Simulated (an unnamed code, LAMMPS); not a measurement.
# Settings and their price: free surface of ionic liquid triethylsulfonium formate with water at 340 K (81 atoms)

The cell holds 81 atoms: 21 C, 3 S, 50 H and 7 O. Its edges and angles: a = 8.574 Å, b = 8.574 Å, c = 21.346 Å, α = 90.0°, β = 90.0°, γ = 90.0°. 3 triethylsulfonium, 3 formate, 1 H2O placed at random, at 1.02 g/cm³, as a film with 10 Å of vacuum; overlaps pushed apart, then 10 ps at 390 K with MMFF94 bonds, angles, torsions, charges and radii (Halgren, J. Comput. Chem. 17, 490 (1996)) in harmonic and 12-6 forms; SPC/E water (Berendsen, Grigera and Straatsma, J. Phys. Chem. 91, 6269 (1987)); charges of ions scaled by 0.8. Snapshot after 30 ps at 340 K and fixed volume. Vacuum lies along c.

Geometry: as in the input.

Reference run: Kohn-Sham DFT, PBE+D4, PAW (set soft_2), plane waves (unnamed code), cutoff 420 eV, Γ point, fixed occupations.

```
r.m.s. force component                           : 0.9481 eV/Å
gap (highest filled to lowest empty level) : 1.733 eV
SCF cycles                                       : 10
time                                             : 9.2 s on 4 threads of Intel Xeon Platinum 8488C (Sapphire Rapids), shared host
```

Variants, in no order:
A. cutoff 300 eV
B. support functions low
C. functional PBEsol+D4
D. JTH PAW set (1380 eV)
E. dispersion D3(BJ)

**Question.** Rank the variants by how far their forces lie from the reference's, least first.

E, B, D, A, C.

```csv
variant,"Δ force, r.m.s. (meV/Å)",share of r.m.s. force (%)
E. dispersion D3(BJ),2.85,0.300
B. support functions low,6.52,0.688
D. JTH PAW set (1380 eV),12.4,1.31
A. cutoff 300 eV,72.7,7.67
C. functional PBEsol+D4,127,13.4
```

The slab bears a dipole and has periodic images along its normal, so a spurious field crosses the vacuum.

[Logs are printed without paths, hosts, clocks, repeated set-up lines and the standing remarks that a program may print on its own settings, such as how far it seeks lower states.]

[Hosts, paths, dates, database ids (printed as entryN), source tags and the programs' standing remarks are cut or masked in the printed files.]

[The MMFF94 radii named for the starting cell were scaled by 0.96; in molecules described by MMFF94, hydrogen bound to N, O or S took a small fixed 12-6 site in their place.]
